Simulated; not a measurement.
**I_O in Al2O3 (R-3c), charge 0**

Wanted: the geometry of I_O at charge 0 in Al2O3 (R-3c), and the states that it brings. We take a cell of 80 host atoms with 1 O taken out and 1 I put in.

Method: plane-wave PAW DFT, PBEsol; relaxation and single points of a defect supercell.

### Step 1. Set-up

The cell holds 80 atoms: 32 Al, 47 O and 1 I. Cell: a = 10.278 Å, b = 10.278 Å, c = 10.278 Å, α = 55.3°, β = 55.3°, γ = 55.3°. It derives from Al2O3 (space group R-3c). Nearest the centre at fractional (0.625, 0.278, 0.472): I49 at 0.00 Å, Al2 at 1.86 Å, Al41 at 1.86 Å, Al53 at 1.97 Å, Al54 at 1.97 Å, O16 at 2.53 Å, O80 at 2.53 Å, O58 at 2.62 Å.

Screening for the image-charge correction: ε∞ = (3.29, 3.29, 3.26), ε0 = (9.66, 9.66, 11.75), from a response run on this crystal (DFPT, PBEsol) at that run's own cell.

The cell's shortest repeat is 9.5 Å.

The total moment is held at 1 μB.

### Step 2. Relaxing the atoms, PBEsol

Random displacements of about 0.05 Å break the site symmetry at the start, so that the relaxation can reach a distorted minimum if there is one. Forces are taken at one point at (¼, ¼, ¼). The electron count is odd, so at least one spin is unpaired; this run locks the moment at 1 μB.

File q0_M1.relax/input.yaml:

```yaml
crystal:
  lattice:
    - [4.77330533, 2.75586912, 8.67524507]
    - [-4.77330533, 2.75586912, 8.67524507]
    - [0.0, -5.51173823, 8.67524507]
  atoms:
    - { symbol: Al, position: [0.3239766, 0.3239766, 0.3239766] }
    - { symbol: Al, position: [0.4260234, 0.4260234, 0.4260234] }
    - { symbol: Al, position: [0.0739766, 0.0739766, 0.0739766] }
    - { symbol: Al, position: [0.1760234, 0.1760234, 0.1760234] }
    - { symbol: O, position: [0.22208415, 0.02791585, 0.375] }
    - { symbol: O, position: [0.47208415, 0.125, 0.27791585] }
    - { symbol: O, position: [0.02791585, 0.375, 0.22208415] }
    - { symbol: O, position: [0.375, 0.22208415, 0.02791585] }
    - { symbol: O, position: [0.125, 0.27791585, 0.47208415] }
    - { symbol: O, position: [0.27791585, 0.47208415, 0.125] }
    - { symbol: Al, position: [0.3239766, 0.3239766, 0.8239766] }
    - { symbol: Al, position: [0.4260234, 0.4260234, 0.9260234] }
    - { symbol: Al, position: [0.0739766, 0.0739766, 0.5739766] }
    - { symbol: Al, position: [0.1760234, 0.1760234, 0.6760234] }
    - { symbol: O, position: [0.22208415, 0.02791585, 0.875] }
    - { symbol: O, position: [0.47208415, 0.125, 0.77791585] }
    - { symbol: O, position: [0.02791585, 0.375, 0.72208415] }
    - { symbol: O, position: [0.375, 0.22208415, 0.52791585] }
    - { symbol: O, position: [0.125, 0.27791585, 0.97208415] }
    - { symbol: O, position: [0.27791585, 0.47208415, 0.625] }
    - { symbol: Al, position: [0.3239766, 0.8239766, 0.3239766] }
    - { symbol: Al, position: [0.4260234, 0.9260234, 0.4260234] }
    - { symbol: Al, position: [0.0739766, 0.5739766, 0.0739766] }
    - { symbol: Al, position: [0.1760234, 0.6760234, 0.1760234] }
    - { symbol: O, position: [0.22208415, 0.52791585, 0.375] }
    - { symbol: O, position: [0.47208415, 0.625, 0.27791585] }
    - { symbol: O, position: [0.02791585, 0.875, 0.22208415] }
    - { symbol: O, position: [0.375, 0.72208415, 0.02791585] }
    - { symbol: O, position: [0.125, 0.77791585, 0.47208415] }
    - { symbol: O, position: [0.27791585, 0.97208415, 0.125] }
    - { symbol: Al, position: [0.3239766, 0.8239766, 0.8239766] }
    - { symbol: Al, position: [0.4260234, 0.9260234, 0.9260234] }
    - { symbol: Al, position: [0.0739766, 0.5739766, 0.5739766] }
    - { symbol: Al, position: [0.1760234, 0.6760234, 0.6760234] }
    - { symbol: O, position: [0.22208415, 0.52791585, 0.875] }
    - { symbol: O, position: [0.47208415, 0.625, 0.77791585] }
    - { symbol: O, position: [0.02791585, 0.875, 0.72208415] }
    - { symbol: O, position: [0.375, 0.72208415, 0.52791585] }
    - { symbol: O, position: [0.125, 0.77791585, 0.97208415] }
    - { symbol: O, position: [0.27791585, 0.97208415, 0.625] }
    - { symbol: Al, position: [0.8239766, 0.3239766, 0.3239766] }
    - { symbol: Al, position: [0.9260234, 0.4260234, 0.4260234] }
    - { symbol: Al, position: [0.5739766, 0.0739766, 0.0739766] }
    - { symbol: Al, position: [0.6760234, 0.1760234, 0.1760234] }
    - { symbol: O, position: [0.72208415, 0.02791585, 0.375] }
    - { symbol: O, position: [0.97208415, 0.125, 0.27791585] }
    - { symbol: O, position: [0.52791585, 0.375, 0.22208415] }
    - { symbol: O, position: [0.875, 0.22208415, 0.02791585] }
    - { symbol: I, position: [0.625, 0.27791585, 0.47208415] }
    - { symbol: O, position: [0.77791585, 0.47208415, 0.125] }
    - { symbol: Al, position: [0.8239766, 0.3239766, 0.8239766] }
    - { symbol: Al, position: [0.9260234, 0.4260234, 0.9260234] }
    - { symbol: Al, position: [0.5739766, 0.0739766, 0.5739766] }
    - { symbol: Al, position: [0.6760234, 0.1760234, 0.6760234] }
    - { symbol: O, position: [0.72208415, 0.02791585, 0.875] }
    - { symbol: O, position: [0.97208415, 0.125, 0.77791585] }
    - { symbol: O, position: [0.52791585, 0.375, 0.72208415] }
    - { symbol: O, position: [0.875, 0.22208415, 0.52791585] }
    - { symbol: O, position: [0.625, 0.27791585, 0.97208415] }
    - { symbol: O, position: [0.77791585, 0.47208415, 0.625] }
    - { symbol: Al, position: [0.8239766, 0.8239766, 0.3239766] }
    - { symbol: Al, position: [0.9260234, 0.9260234, 0.4260234] }
    - { symbol: Al, position: [0.5739766, 0.5739766, 0.0739766] }
    - { symbol: Al, position: [0.6760234, 0.6760234, 0.1760234] }
    - { symbol: O, position: [0.72208415, 0.52791585, 0.375] }
    - { symbol: O, position: [0.97208415, 0.625, 0.27791585] }
    - { symbol: O, position: [0.52791585, 0.875, 0.22208415] }
    - { symbol: O, position: [0.875, 0.72208415, 0.02791585] }
    - { symbol: O, position: [0.625, 0.77791585, 0.47208415] }
    - { symbol: O, position: [0.77791585, 0.97208415, 0.125] }
    - { symbol: Al, position: [0.8239766, 0.8239766, 0.8239766] }
    - { symbol: Al, position: [0.9260234, 0.9260234, 0.9260234] }
    - { symbol: Al, position: [0.5739766, 0.5739766, 0.5739766] }
    - { symbol: Al, position: [0.6760234, 0.6760234, 0.6760234] }
    - { symbol: O, position: [0.72208415, 0.52791585, 0.875] }
    - { symbol: O, position: [0.97208415, 0.625, 0.77791585] }
    - { symbol: O, position: [0.52791585, 0.875, 0.72208415] }
    - { symbol: O, position: [0.875, 0.72208415, 0.52791585] }
    - { symbol: O, position: [0.625, 0.77791585, 0.97208415] }
    - { symbol: O, position: [0.77791585, 0.97208415, 0.625] }
  host:
    repeats: [2, 2, 2]
    atoms:
      - { symbol: Al, position: [0.6479532, 0.6479532, 0.6479532] }
      - { symbol: Al, position: [0.8520468, 0.8520468, 0.8520468] }
      # ... 8 more atoms of the perfect host
basis:
  ecutwfc: 420
  xc_grid: 2
hamiltonian:
  xc: pbesol
  pseudopotentials: { kind: paw, paw: { folder: soft_1 }, xc_functional: pbe }
kpoints:
  mp_grid: { grid: [1, 1, 1], shift: [0.25, 0.25, 0.25] }
magnetization:
  spin_polarized: true
  initial_magnetization: 1
  spin_locking: { lock_magnetization: hard }
scf:
  occupations: { method: fixed }
  max_iter: 100
output:
  forces: true
  charged_corrections:
    epsilon: [3.29, 3.29, 3.26]
    static_epsilon: [9.66, 9.66, 11.75]
    defect_position: [0.625, 0.277916, 0.472084]
relax:
  f_tol: 0.02
  max_steps: 80
  random_displacement: { amplitude: 0.05, seed: 7953 }
checkpoint:
  write: "../q0_M1.relax.run"
  compress: false
  write_wavefunctions: true
  write_every: 100000
```

Command:

```
> dft run input.yaml --threads 4 --pin off --max-ram 7536MiB --backend cpu --events-out ev --progress --plain --runs-dir out
```

Numbers of over 12 decimals in the logs are rounded to 6 here.

Log:

```text
[... repeated set-up lines and file paths are left out, and long positions are rounded to six places ...]
Engine: dft, aarch64-unknown-linux-gnu
Pseudopotentials: kind: paw
Pseudopotential: Al, paw, valence charge 3, recommended cutoff 420 eV (normal), soft_1/Al.paw
Pseudopotential: O, paw, valence charge 6, recommended cutoff 420 eV (normal), soft_1/O.paw
Pseudopotential: I, paw, valence charge 17, recommended cutoff 420 eV (normal), soft_1/I.paw
Functional definition: PBEsol
  exchange = pbesol_x
  correlation = pbesol_c
Crystal: 80 atoms, lattice volume = 684.717 Å³
Basis set: ecut = 420 eV, 13355 PW (Γ), exchange–correlation on 144×144×144 points (8 copies of the dense FFT grid, shifted against one another)
Bands: 278, of which v1, the nominal top of the filled ones, is band 198 counted from 1 (197 counted from 0)
Symmetry: 1 space group operations
k-points: 1
Non-local potential: Al, projectors of the file, l = 0: 2, l = 1: 2, l = 2: 1
Non-local potential: O, projectors of the file, l = 0: 2, l = 1: 2, l = 2: 1
Non-local potential: I, projectors of the file, l = 0: 2, l = 1: 2, l = 2: 2, l = 3: 1
PAW form: soft (Blöchl's): semilocal exchange-correlation on the pseudo side does not see the compensation charge
PAW frozen core: Al, regenerated for the run's functional, and the local potential with it (the file was generated under x = pbe(κ = 0.804, μ = 0.219515), c = pbe(β = 0.066725))
PAW frozen core: O, regenerated for the run's functional, and the local potential with it (the file was generated under x = pbe(κ = 0.804, μ = 0.219515), c = pbe(β = 0.066725))
PAW frozen core: I, regenerated for the run's functional, and the local potential with it (the file was generated under x = pbe(κ = 0.804, μ = 0.219515), c = pbe(β = 0.066725))
PAW one-centre angular grid: Al, 110 points (default); XC on 64 Gauss nodes
PAW one-centre angular grid: O, 110 points (default); XC on 64 Gauss nodes
PAW one-centre angular grid: I, 590 points (default); XC on 64 Gauss nodes
Initial density: superposition of atomic densities (chi_scale 0.1, normalization cell, long waves kept (reshape's long-wave potential 0.45 eV rms))
Starting moments: Σ|m| = 1 μB on 80 of 80 sites
Initial wavefunctions: pseudopotential atomic-orbital guess
Functional: x = pbesol(κ = 0.804, μ = 0.123457), c = pbesol(β = 0.046)
SCF iter   1: F=—  HF=-50699.180670 eV  |F-HF|=—  |Δ(HF+E_count)|=         —  Δρ=5.78e-2 (↑5.74e-2 ↓5.78e-2)  dr2=8.95e1  dr2_m=1.00e-1  M=1.000 μB ∫|m|=1.019 μB  β_m=0.30  ethr=3.10e-3  ⟨swp⟩=7.0  Hψ=1832  notcnv=0  defer=156
preconditioner: auto → Resta (q_TF=auto, 2.489 Å⁻¹)  ε∞=3.4  [insulator: Δε(μ)=0.198 eV  Ē_g=18.162 eV  n_scr=174 (ndim 8)  ℏωp=27.8 eV  f_vac=0.000  ε∞_Penn≈3.4]
spin=Collinear: Resta preconditioning applied to the charge; magnetization (m = ρ↑ − ρ↓) channel mixes plain (no charge-response kernel on spin).
SCF iter   2: F=—  HF=-50680.297772 eV  |F-HF|=—  |Δ(HF+E_count)|=    1.89e1  Δρ=2.89e-2 (↑2.83e-2 ↓2.89e-2)  dr2=2.27e1  dr2_m=3.35e-3  M=1.000 μB ∫|m|=1.005 μB  β_m=0.44  ethr=3.10e-3  ⟨swp⟩=3.0  Hψ=945  notcnv=0  defer=154
SCF iter   3: F=—  HF=-50674.063207 eV  |F-HF|=—  |Δ(HF+E_count)|=    6.23e0  Δρ=1.23e-2 (↑1.20e-2 ↓1.23e-2)  dr2=2.16e0  dr2_m=7.45e-4  M=1.000 μB ∫|m|=1.012 μB  β_m=0.66  ethr=3.10e-3  ⟨swp⟩=3.0  Hψ=804  notcnv=0  defer=156
SCF iter   4: F=—  HF=-50673.617531 eV  |F-HF|=—  |Δ(HF+E_count)|=   4.46e-1  Δρ=2.88e-3 (↑2.88e-3 ↓2.45e-3)  dr2=2.06e-1  dr2_m=2.88e-3  M=1.000 μB ∫|m|=1.023 μB  β_m=0.61  ethr=5.48e-4  ⟨swp⟩=4.0  Hψ=884  notcnv=0  defer=156
SCF iter   5: F=—  HF=-50673.579088 eV  |F-HF|=—  |Δ(HF+E_count)|=   3.84e-2  Δρ=8.55e-4 (↑8.55e-4 ↓5.95e-4)  dr2=1.97e-2  dr2_m=7.38e-4  M=1.000 μB ∫|m|=1.024 μB  β_m=0.68  ethr=5.22e-5  ⟨swp⟩=3.5  Hψ=902  notcnv=0  defer=157
SCF iter   6: F=—  HF=-50673.578401 eV  |F-HF|=—  |Δ(HF+E_count)|=   6.88e-4  Δρ=4.92e-4 (↑4.92e-4 ↓3.45e-4)  dr2=4.52e-3  dr2_m=1.74e-4  M=1.000 μB ∫|m|=1.023 μB  β_m=0.73  ethr=4.99e-6  ⟨swp⟩=4.0  Hψ=813  notcnv=0  defer=157
SCF iter   7: F=—  HF=-50673.578928 eV  |F-HF|=—  |Δ(HF+E_count)|=   5.27e-4  Δρ=1.09e-4 (↑1.09e-4 ↓8.52e-5)  dr2=2.08e-4  dr2_m=1.21e-5  M=1.000 μB ∫|m|=1.023 μB  β_m=0.82  ethr=1.14e-6  ⟨swp⟩=2.5  Hψ=852  notcnv=0  defer=157
SCF iter   8: F=—  HF=-50673.578993 eV  |F-HF|=—  |Δ(HF+E_count)|=   6.49e-5  Δρ=3.42e-5 (↑3.42e-5 ↓3.25e-5)  dr2=2.34e-5  dr2_m=3.95e-7  M=1.000 μB ∫|m|=1.023 μB  β_m=0.81  ethr=5.26e-8  ⟨swp⟩=2.5  Hψ=797  notcnv=0  defer=157
SCF iter   9: F=-50673.578989 eV  HF=-50673.578994 eV  |F-HF|=4.94e-6  |Δ(HF+E_count)|=   1.44e-6  Δρ=1.86e-5 (↑1.82e-5 ↓1.86e-5)  dr2=6.86e-6  dr2_m=2.13e-8  M=1.000 μB ∫|m|=1.023 μB  ethr=2.53e-9  ⟨swp⟩=4.5  Hψ=1639  notcnv=0
SCF 1 converged in 9 iterations: F = -50673.578989 eV  dr2 = 6.86e-6
  greatest PAW one-centre occupation: 1.000 electrons in one spin orbital (limit 2), on the I atom at site 48 (counted from 0), in its partial waves of l = 2
relax step   1: F+E_penalty+E_count = -50673.57898933 eV  Δ(F+E_penalty+E_count) = +0.000e0 eV  max|allowed force component| = 2.026e1 eV/Å  Δτ_max = 0.0000 Å  (9 SCF iters, dr2 threshold 1.00e-5 eV, accepted)
[... the SCF cycles and remarks between the steps are left out from here to the last step ...]
relax step   2: F+E_penalty+E_count = -50683.17332564 eV  Δ(F+E_penalty+E_count) = -9.594e0 eV  max|allowed force component| = 8.715e0 eV/Å  Δτ_max = 0.1949 Å  (5 SCF iters, dr2 threshold 1.00e-4 eV, accepted)
relax step   3: F+E_penalty+E_count = -50687.61668803 eV  Δ(F+E_penalty+E_count) = -4.443e0 eV  max|allowed force component| = 3.391e0 eV/Å  Δτ_max = 0.2000 Å  (6 SCF iters, dr2 threshold 1.00e-4 eV, accepted)
relax step   4: F+E_penalty+E_count = -50688.50351078 eV  Δ(F+E_penalty+E_count) = -8.868e-1 eV  max|allowed force component| = 3.257e-1 eV/Å  Δτ_max = 0.1615 Å  (5 SCF iters, dr2 threshold 1.00e-4 eV, accepted)
relax step   5: F+E_penalty+E_count = -50688.52745235 eV  Δ(F+E_penalty+E_count) = -2.394e-2 eV  max|allowed force component| = 4.183e-2 eV/Å  Δτ_max = 0.0241 Å  (5 SCF iters, dr2 threshold 6.63e-6 eV, accepted)
SCF iter   1: F=—  HF=-50688.527442 eV  |F-HF|=—  |Δ(HF+E_count)|=         —  Δρ=9.32e-5 (↑9.06e-5 ↓9.32e-5)  dr2=1.96e-4  dr2_m=9.16e-8  M=1.000 μB ∫|m|=1.023 μB  β_m=0.30  ethr=9.18e-7  ⟨swp⟩=5.0  Hψ=1084  notcnv=0  defer=157
SCF iter   2: F=—  HF=-50688.527404 eV  |F-HF|=—  |Δ(HF+E_count)|=   3.81e-5  Δρ=6.56e-5 (↑6.35e-5 ↓6.56e-5)  dr2=9.68e-5  dr2_m=5.89e-8  M=1.000 μB ∫|m|=1.023 μB  β_m=0.64  ethr=4.97e-8  ⟨swp⟩=1.5  Hψ=573  notcnv=0  defer=157
SCF iter   3: F=—  HF=-50688.527831 eV  |F-HF|=—  |Δ(HF+E_count)|=   4.27e-4  Δρ=1.28e-5 (↑1.27e-5 ↓1.28e-5)  dr2=3.01e-6  dr2_m=3.12e-9  M=1.000 μB ∫|m|=1.023 μB  β_m=0.64  ethr=2.45e-8  ⟨swp⟩=2.0  Hψ=800  notcnv=0  defer=157
SCF iter   4: F=—  HF=-50688.527830 eV  |F-HF|=—  |Δ(HF+E_count)|=   4.41e-7  Δρ=4.54e-6 (↑4.50e-6 ↓4.54e-6)  dr2=3.82e-7  dr2_m=4.68e-10  M=1.000 μB ∫|m|=1.023 μB  β_m=0.71  ethr=7.63e-10  ⟨swp⟩=2.0  Hψ=725  notcnv=0  defer=157
SCF iter   5: F=-50688.527830 eV  HF=-50688.527830 eV  |F-HF|=8.29e-9  |Δ(HF+E_count)|=   5.05e-8  Δρ=9.94e-7 (↑9.94e-7 ↓9.93e-7)  dr2=2.31e-8  dr2_m=3.01e-11  M=1.000 μB ∫|m|=1.023 μB  ethr=2.53e-11  ⟨swp⟩=4.0  Hψ=1369  notcnv=0
SCF 6 converged in 5 iterations: F = -50688.527830 eV  dr2 = 2.31e-8
relax step   6: F+E_penalty+E_count = -50688.52783025 eV  Δ(F+E_penalty+E_count) = -3.779e-4 eV  max|allowed force component| = 3.491e-3 eV/Å  Δτ_max = 0.0030 Å  (5 SCF iters, accepted)
NSCF: frozen V_eff on 1 k-points
the band table was solved once a step of the walk had ended and its energy, with any forces and stress, was formed, with the checks that follow a solve (2859 applications of the Hamiltonian). They found nothing against the state; [...]
SCF converged after 5 iterations
Magnetization: 1.0000 μB (198.0000 up, 197.0000 down)
Absolute magnetization: 1.0229 μB (∫|ρ↑−ρ↓|, with the PAW one-centre terms)
Spin contamination: 0.0001 ħ² per cell (⟨S²⟩ above its minimum at these occupations)
Per-site moments (μB) at R_I (Å): [(0.00432762, 0.754542), (0.00314133, 0.710714), (0.00373161, 0.763913), [... 77 left out ...]
Free energy (F): -50688.527830 eV
Harris-Foulkes:  -50688.527830 eV  (|F-HF|=8.29e-9)
Internal energy: -50688.527830 eV  (E = F + TS)
E sigma→0 (E₀):  -50688.527830 eV
Fermi energy:    14.340246 (↑ 14.340246, ↓ 9.143624) eV
--- Per-component energies (eV) ---
  E_band       = 310.806944
  E_kinetic    = 9131.810939
  E_local      = -17024.046547  (includes V_loc(G=0)·N_el)
  E_nonlocal   = 2908.748327
  E_hartree    = 6637.082853
  E_xc         = -4733.257991
  E_vxc        = -5455.976764  (∫ρ·V_xc dr)
  E_paw        = -26734.643388  (= ΣΔE_a)
  E_vpaw       = -2523.927911  (= ΣTr[D̂ρ^β])
  E_aug_tail   = 0.034723  (compensation charges beyond the density's cutoff)
  E_ewald      = -20876.939866
  E_core_change = 2.683118  (= ΣΔE_core)
  E_smearing   = -0.000000  (= −TS)
  E_closure    = -0.000000  (closes the sum)
  Σ components = -50688.527830   (vs F -50688.527830, Δ=0.00e0)
--- Forces (eV/Å), atoms counted from 1 ---
  atom   1  Al     0.00084385    -0.00042818    -0.00001992
  atom   2  Al     0.00074836    -0.00020621    -0.00012654
  [... 13 atoms left out ...]
  atom  16  O      0.00167240     0.00037726     0.00122354
  [... 1 atom left out ...]
  atom  18  O      0.00101560     0.00100106     0.00106586
  [... 22 atoms left out ...]
  atom  41  Al     0.00001673     0.00069565    -0.00084174
  [... 3 atoms left out ...]
  atom  45  O      0.00029493    -0.00044748    -0.00050324
  [... 3 atoms left out ...]
  atom  49  I      0.00202562    -0.00349090     0.00042144
  [... 3 atoms left out ...]
  atom  53  Al     0.00094537    -0.00040979    -0.00148092
  atom  54  Al     0.00017268    -0.00033732     0.00140427
  [... 3 atoms left out ...]
  atom  58  O     -0.00083589    -0.00089493    -0.00081628
  [... 21 atoms left out ...]
  atom  80  O     -0.00121291    -0.00127688    -0.00133986
  max |Σ_I F_I| component: 2.26e-5 eV/Å
--- Band table (eV) ---
  k-point 0 ↑: bands = ["-34.9513", "-34.9431", "-34.8690", "-34.8469", [... 270 left out ...] "20.9158", "20.9680", "21.0332", "21.0624"]
  k-point 0 ↓: bands = ["-34.9490", "-34.9409", "-34.8668", "-34.8448", [... 270 left out ...] "20.9588", "21.0073", "21.0742", "21.0979"]
--- Relaxed structure (6 steps of the walk, 6 accepted, 0 SCFs on fresh bases) ---
  F+E_penalty+E_count = -50688.52783025 eV   max|allowed force component| = 3.491e-3 eV/Å
  atoms:
    - { symbol: Al, position: [0.320246, 0.319463, 0.322656] }
    - { symbol: Al, position: [0.370027, 0.475783, 0.411286] }
    [... 13 atoms left out ...]
    - { symbol: O, position: [0.468848, 0.119394, 0.782641] }
    [... 1 atom left out ...]
    - { symbol: O, position: [0.363935, 0.222227, 0.528062] }
    [... 22 atoms left out ...]
    - { symbol: Al, position: [0.878962, 0.339194, 0.274841] }
    [... 3 atoms left out ...]
    - { symbol: O, position: [0.716939, 0.023085, 0.379428] }
    [... 3 atoms left out ...]
    - { symbol: I, position: [0.624490, 0.300053, 0.450439] }
    [... 3 atoms left out ...]
    - { symbol: Al, position: [0.555754, 0.053742, 0.586818] }
    - { symbol: Al, position: [0.693245, 0.163691, 0.696750] }
    [... 3 atoms left out ...]
    - { symbol: O, position: [0.885081, 0.222461, 0.528235] }
    [... 21 atoms left out ...]
    - { symbol: O, position: [0.780173, 0.967871, 0.631101] }
```

Elapsed: 1.7 min, on 4 threads of Arm Neoverse V1, shared host; peak memory 2.2 GiB; 6.7 min of CPU time.

Relaxation path:

```
step  energy less that of the first step (eV)  largest force component (eV/Å)
   1                                   0.0000                         20.2648
   2                                  -9.5943                          8.7147
   3                                 -14.0377                          3.3906
   4                                 -14.9245                          0.3257
   5                                 -14.9485                          0.0418
   6                                 -14.9488                          0.0035
```

The atoms that moved most (Å, from the sites as typed, ahead of the random displacement, the mean shift of all atoms taken out):

```
atom      dx      dy      dz  length
 Al2  -0.501   0.065  -0.182   0.537
Al41   0.194   0.466   0.183   0.536
Al53   0.014  -0.175  -0.222   0.284
Al54   0.145  -0.099   0.222   0.283
 O25  -0.188  -0.086  -0.131   0.245
  O7   0.168   0.120   0.131   0.245
 I49  -0.104   0.180   0.000   0.208
Al33  -0.124  -0.096  -0.026   0.159
```

The largest force component ends at 0.0035 eV/Å, within the tolerance of 0.02 eV/Å. The energy fell by 14.95 eV, counted from the randomly displaced start.

Neighbours of I49 at the end:

```
atom  distance (Å)
Al41         2.294
 Al2         2.294
Al53         2.397
Al54         2.397
 O47         2.728
 O65         2.728
 O16         2.761
 O80         2.761
 O18         2.780
 O58         2.780
```

(Continued in part 2 of 2.)

[Logs are printed without paths, hosts, clocks, repeated set-up lines and the standing remarks that a program may print on its own settings, such as how far it seeks lower states.]

[Hosts, paths, dates, database ids (printed as entryN), source tags and the programs' standing remarks are cut or masked in the printed files.]

[A defect's name tells the site on which it was built; relaxed atoms can leave that site.]

[For some hosts the program warned that the k-mesh of the response run may be too coarse for force constants and the static dielectric constant; such warnings are not shown here.]
